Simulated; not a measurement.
## Quasiparticle gap of WS2 (2H monolayer)

Wanted: the fundamental gap of WS2 (2H monolayer) with a many-body correction, and what it costs.

Calculated with an electronic-structure code; PBEsol, then G0W0 on it, plane waves, PAW.

**What was measured.**

- Gap 2.238 ± 0.003 eV: free-particle direct gap at K; magneto-absorption of Rydberg excitons; 4 K; monolayer (exfoliated monolayer encapsulated in hBN) (“Revealing exciton masses and dielectric properties of monolayer semiconductors with high magnetic fields”, 2019, pmc:6744484).

- Gap 2.27 eV: quasiparticle gap, capped by bilayer graphene, n=1 energy plus inferred exciton binding energy; reflectance contrast spectroscopy with empirical scaling; 70 K; monolayer (exfoliated monolayer covered with bilayer graphene) on fused silica (“Coulomb engineering of the bandgap and excitons in two-dimensional materials”, 2017, pmc:5418602).

- Gap 2.14 eV: transport (quasiparticle) gap of monolayer from electron and hole threshold voltage difference; ionic liquid gated FET transport; 240 K; monolayer (exfoliated monolayer on SiO2/Si covered by DEME-TFSI ionic liquid) (“Mono- and Bilayer WS2 Light-Emitting Transistors”, 2014, arxiv:1403.7551).

- Gap 2.01 eV: optical gap, exciton peak in electroluminescence; pulsed electroluminescence; 300 K; monolayer (exfoliated monolayer with hBN gate dielectric) (“Accurate Extraction of Schottky Barrier Height and Universality of Fermi Level De-pinning of van der Waals Contacts”, 2021, arxiv:2102.06370).

- Gap 1.95 eV: optical gap, direct at K, PL peak position; micro-photoluminescence; 300 K; monolayer (single layer) on SiO2/Si (“Indirect to direct band gap crossover in two-dimensional WS2(1-x)Se2x alloys”, 2020, arxiv:2011.12587).

This is a selection; 30 further reports are not listed.

## 1. The structure

The cell holds 3 atoms: 1 W and 2 S. Its edges and angles: a = 3.124 Å, b = 3.124 Å, c = 29.500 Å, α = 90.0°, β = 90.0°, γ = 120.0°. Vacuum lies along c.

The structure was relaxed with PBEsol-D3(BJ). The runs that relaxed it are not among those shown. Spin-orbit coupling is left out unless a step names it. The default PAW set here is soft_2. Its files were made with PBE. The Coulomb interaction is cut off across the vacuum.

## 2. The PBEsol band structure

The cheap functional maps the bands first; the places of the edges decide which points the dearer methods must see.

This step: DFT, PBEsol, plane waves, PAW.

Contents of input.yaml:

```yaml
crystal:
  lattice:
    - [3.1236500045, 0.0, 0.0]
    - [-1.5618250022, 2.7051602564, 0.0]
    - [0.0, 0.0, 29.5]
  atoms:
    - { symbol: W, position: [0.3333333333, 0.6666666667, 0.5] }
    - { symbol: S, position: [0.6666666667, 0.3333333333, 0.5533086479] }
    - { symbol: S, position: [0.6666666667, 0.3333333333, 0.4466913521] }
  periodic: [true, true, false]
kpoints:
  mp_grid: { grid: [9, 9, 1] }
  band_path:
    path:
      - [0, 0, 0]
      - [0.5, 0, 0]
      - [0.3333333333333, 0.3333333333333, 0]
      - [0, 0, 0]
    npoints: 10
hamiltonian:
  xc: pbesol
scf:
  occupations: { method: fermi_dirac, width: 0.02 }
  n_extra_bands: 5
output:
  eigenvalues: true
  write_density: true
  write_potential: true
  elf: true
  volumetric_format: npy
```

Started as:

```console
> dft run input.yaml --threads 3 --pin off --max-ram 92160MiB --backend cuda --events-out ev --progress --plain --runs-dir out --devices 1 --max-vram 13GiB  # rebuilt from the run's record
```

Numbers of over 12 decimals in the logs are rounded to 6 here.

Output:

```text
scf.n_extra_bands = 5 over 13 filled bands (N_el = 26.0): the run solves 18 bands
GPUs: using 1 of 1 available (devices: 1).
Engine: dft, x86_64-unknown-linux-gnu
Pseudopotentials: kind: paw
Pseudopotential: W, paw, valence charge 14, recommended cutoff 420 eV (normal), W.paw
Pseudopotential: S, paw, valence charge 6, recommended cutoff 420 eV (normal), S.paw
Functional definition: PBEsol
  exchange = pbesol_x
  correlation = pbesol_c
device memory: the entry about to start is reckoned to put 1.6 GiB on a device that reports 52.5 GiB free (of which the cap on the GPU budget leaves the run 13.0 GiB)
GPU FFT provider: cuFFT
GPU libraries: cuBLAS 13.8.2, cuFFT 12.4.0, cuSOLVER 12.3.4
Crystal: 3 atoms, lattice volume = 249.274 Å³
Basis set: ecut = 420 eV, 4827 PW (Γ)
Bands: 18, of which v1, the nominal top of the filled ones, is band 13 counted from 1 (12 counted from 0)
Symmetry: 12 space group operations
Space group: P-6m2 (ITA 187), of the structure as read, at distance tolerance 6.3e-5 Å
k-points: 12 of 81 (time reversal used)
Non-local potential: W, projectors of the file, l = 0: 3, l = 1: 2, l = 2: 2, l = 3: 1
Non-local potential: S, projectors of the file, l = 0: 2, l = 1: 2, l = 2: 2
PAW form: soft (Blöchl's): semilocal exchange-correlation on the pseudo side does not see the compensation charge
PAW frozen core: W, regenerated for the run's functional, and the local potential with it (the file was generated under x = pbe(κ = 0.804, μ = 0.219515), c = pbe(β = 0.066725))
PAW frozen core: S, regenerated for the run's functional, and the local potential with it (the file was generated under x = pbe(κ = 0.804, μ = 0.219515), c = pbe(β = 0.066725))
PAW one-centre angular grid: W, 590 points (default); XC on 64 Gauss nodes
PAW one-centre angular grid: S, 110 points (default); XC on 64 Gauss nodes
Initial density: superposition of atomic densities (neutral atoms: chi_scale 0, normalization atom), corrected by the library's trained network
Initial wavefunctions: pseudopotential atomic-orbital guess
GPU buffer pool allocated for 115200 grid points (all kernels)
GPU transforms: local potential and band sums: pruned to the plane-wave sphere, on 24×24×200
Functional: x = pbesol(κ = 0.804, μ = 0.123457), c = pbesol(β = 0.046)
SCF iter   1: F=—  HF=-12029.058541 eV  |F-HF|=—  |Δ(HF+E_count)|=         —  Δρ=4.53e-3  dr2=1.22e-1  ethr=1.77e-3  ⟨swp⟩=16.4  Hψ=2312  notcnv=0
preconditioner: auto → none  [insulator: Δε(μ)=2.016 eV  Ē_g=9.446 eV  σ=0.020 eV  W_gap=1.00  n_scr=16 (ndim 8)  ℏωp=10.0 eV  f_vac=0.760  D(μ)=0.00/eV (n_scr^D=0)  ε∞_Penn≈2.1]
SCF iter   2: F=—  HF=-12029.114616 eV  |F-HF|=—  |Δ(HF+E_count)|=   5.61e-2  Δρ=6.65e-3  dr2=4.25e-1  ethr=4.71e-4  ⟨swp⟩=4.9  Hψ=692  notcnv=0  defer=12  recentre
SCF iter   3: F=—  HF=-12029.046181 eV  |F-HF|=—  |Δ(HF+E_count)|=   6.84e-2  Δρ=1.56e-3  dr2=3.64e-3  ethr=4.71e-4  ⟨swp⟩=3.6  Hψ=417  notcnv=0  defer=12
SCF iter   4: F=—  HF=-12029.049132 eV  |F-HF|=—  |Δ(HF+E_count)|=   2.95e-3  Δρ=4.68e-4  dr2=4.89e-4  ethr=1.40e-5  ⟨swp⟩=3.8  Hψ=680  notcnv=0  defer=12
SCF iter   5: F=—  HF=-12029.049331 eV  |F-HF|=—  |Δ(HF+E_count)|=   1.99e-4  Δρ=1.37e-4  dr2=2.79e-5  ethr=1.88e-6  ⟨swp⟩=3.2  Hψ=407  notcnv=0  defer=12
SCF iter   6: F=—  HF=-12029.049433 eV  |F-HF|=—  |Δ(HF+E_count)|=   1.02e-4  Δρ=4.45e-5  dr2=8.06e-6  ethr=1.07e-7  ⟨swp⟩=3.4  Hψ=480  notcnv=0  defer=12
SCF iter   7: F=—  HF=-12029.049431 eV  |F-HF|=—  |Δ(HF+E_count)|=   1.72e-6  Δρ=1.82e-5  dr2=1.30e-6  ethr=3.10e-8  ⟨swp⟩=2.6  Hψ=356  notcnv=0  defer=12
SCF iter   8: F=-12029.049431 eV  HF=-12029.049431 eV  |F-HF|=1.50e-8  |Δ(HF+E_count)|=   2.12e-7  Δρ=2.07e-6  dr2=1.96e-8  ethr=3.85e-10  ⟨swp⟩=13.5  Hψ=1277  notcnv=0
SCF 1 converged in 8 iterations: F = -12029.049431 eV  dr2 = 1.96e-8
  greatest PAW one-centre occupation: 1.000 electrons in one spin orbital (limit 2), on the W atom at site 0 (counted from 0), in its partial waves of l = 0
device memory: the entry about to start is reckoned to put 1.6 GiB on a device that reports 52.2 GiB free (of which the cap on the GPU budget leaves the run 13.0 GiB)
NSCF: frozen V_eff on 31 k-points, pencils in batches of 32, up to order 80
WARN: The output density's exchange-correlation potential varies sharply where the density is thin. Do not read a vacuum level from v_tot or v_xc, or from such a field of the output density. On a cell that repeats whose density bears no net charge and no dipole along the vacuum's axis use v_es (v_loc + v_h of the components); under efield.dipole_correction with no amplitude use v_es + v_field, which holds any externa [...]
SCF converged after 8 iterations
Free energy (F): -12029.049431 eV
Harris-Foulkes:  -12029.049431 eV  (|F-HF|=1.50e-8)
Internal energy: -12029.049431 eV  (E = F + TS)
E sigma→0 (E₀):  -12029.049431 eV
Fermi energy:    -4.700042 eV
--- Per-component energies (eV) ---
  E_band       = -622.918993
  E_kinetic    = 667.941510
  E_local      = -44571.499470  (includes V_loc(G=0)·N_el)
  E_nonlocal   = 60.341988
  E_hartree    = 21886.565554
  E_xc         = -459.026425
  E_vxc        = -415.367892  (∫ρ·V_xc dr)
  E_paw        = -9604.589723  (= ΣΔE_a)
  E_vpaw       = -137.478942  (= ΣTr[D̂ρ^β])
  E_aug_tail   = -0.000065  (compensation charges beyond the density's cutoff)
  E_ewald      = 19990.871509
  E_core_change = 0.345691  (= ΣΔE_core)
  E_smearing   = -0.000000  (= −TS)
  E_closure    = -0.000000  (closes the sum)
  Σ components = -12029.049431   (vs F -12029.049431, Δ=0.00e0)
--- Band table (eV; the first three rows and the last of 12) ---
  k-point 0: bands = [... 9 lower, -7.9776, -7.2313, -7.2313, -5.9270, -2.6671, -2.6671, -2.5082, -2.5082, ... 1 higher]
  k-point 1: bands = [... 9 lower, -8.3196, -7.5599, -7.0562, -6.0121, -3.0247, -2.8186, -2.6974, -2.2855, ... 1 higher]
  k-point 2: bands = [... 9 lower, -8.2135, -7.7712, -7.3018, -6.5033, -3.4514, -2.9979, -2.5747, -1.5684, ... 1 higher]
  k-point 11: bands = [... 9 lower, -9.6229, -9.0726, -8.1694, -5.7125, -3.6764, -2.4598, -1.5115, 0.1691, ... 1 higher]
```

It took 4.7 s on 1 × NVIDIA H100 80GB HBM3 (shared by 6 runs) with 3 threads of AMD EPYC 7R13 (Zen 3), shared host; peak memory 0.97 GiB.

Numbers from this step:

* filled bands: 13
* gap: 1.989 eV
* valence top at: K
* conduction bottom at: k = (0.167, 0.167, 0.000)
* least direct gap: 2.036 eV
* cell height: 29.5 Å
* thickness between outer atoms: 3.145 Å
* ionisation potential (top face): 5.712 eV
* electron affinity (top face): 3.723 eV

The gap is indirect, with the least direct gap 0.05 eV higher.

Electronic bands along the path, in eV, zero at the top of the highest nominally filled band:

| point | band 10 | band 11 | band 12 | band 13 | band 14 | band 15 | band 16 | band 17 |
| --- | --- | --- | --- | --- | --- | --- | --- | --- |
| Γ | -2.27 | -1.52 | -1.52 | -0.21 | 3.05 | 3.05 | 3.20 | 3.20 |
| halfway | -2.66 | -1.90 | -1.70 | -0.97 | 2.29 | 2.68 | 3.28 | 4.30 |
| M | -3.43 | -2.23 | -1.13 | -0.98 | 3.11 | 3.48 | 4.07 | 4.89 |
| halfway | -3.53 | -2.81 | -2.23 | -0.43 | 2.76 | 3.79 | 3.82 | 4.96 |
| K | -3.91 | -3.36 | -2.46 | 0.00 | 2.04 | 3.25 | 4.20 | 5.88 |
| halfway | -3.55 | -2.25 | -1.35 | -0.90 | 1.99 | 2.93 | 3.09 | 4.75 |
| Γ | -2.27 | -1.52 | -1.52 | -0.21 | 3.05 | 3.05 | 3.20 | 3.20 |

ELF in the ca plane at fractional y = 0.333, with atoms of S within 0.2 Å of it. It is the smooth field of the valence electrons, not physical close to the nuclei.

Ten even steps from '0' (0.00) to '9' (0.95), each cell a mean:
```
00000000000000136898887322588898742000000000
00000000000001368997367523674599974100000000
00000000000001369995036523650289985200000000
00000000000000258997567423675699974100000000
00000000000000125788886322578888641000000000
00000000000000001234542232245542100000000000
00000000000000000001221243112110000000000000
00000000000000001345653222246553200000000000
```
Columns run along c (16.0 Å, from fractional 0.20 to 0.74 of the cell), rows up along a (3.1 Å). Atoms in or near the plane, at fractional coordinates: S at (0.55, 0.67), S at (0.45, 0.67).

Electrostatic potential energy in the ca plane at fractional y = 0.333, with atoms of S within 0.2 Å of it. With pseudopotentials it is smooth inside the atoms' cores, unlike the true potential.

Values in eV, 5 rows by 16 columns, each cell a mean:
```
  0   0   0   0   0   0  -9 -30 -11 -11 -30  -8   0   0   0   0
  0   0   0   0   0   0 -17 -38 -14 -15 -38 -16   0   0   0   0
  0   0   0   0   0   0  -9 -30 -11 -12 -31  -8   0   0   0   0
  0   0   0   0   0   0  -2  -6 -16 -16  -6  -2   0   0   0   0
  0   0   0   0   0   0  -2  -6 -16 -15  -5  -2   0   0   0   0
```
Columns run along c (16.0 Å, from fractional 0.20 to 0.74 of the cell; values clipped at the 3rd and 97th percentile), rows up along a (3.1 Å). Atoms in or near the plane, at fractional coordinates: S at (0.55, 0.67), S at (0.45, 0.67).

[end of part 1 of 2]

[Paths, hosts, dates, memory and timing lines, banners, echoed tables and standing remarks are left out of the program output.]

[Logs are printed without paths, hosts, clocks, repeated set-up lines and the standing remarks that a program may print on its own settings, such as how far it seeks lower states.]

[Runs of the session that timed out or met a known fault of the program may be left out.]

[Cells called generated may have been cut or substituted from an entry of the Crystallography Open Database or the Materials Project.]

[Hosts, paths, dates, database ids (printed as entryN), source tags and the programs' standing remarks are cut or masked in the printed files.]
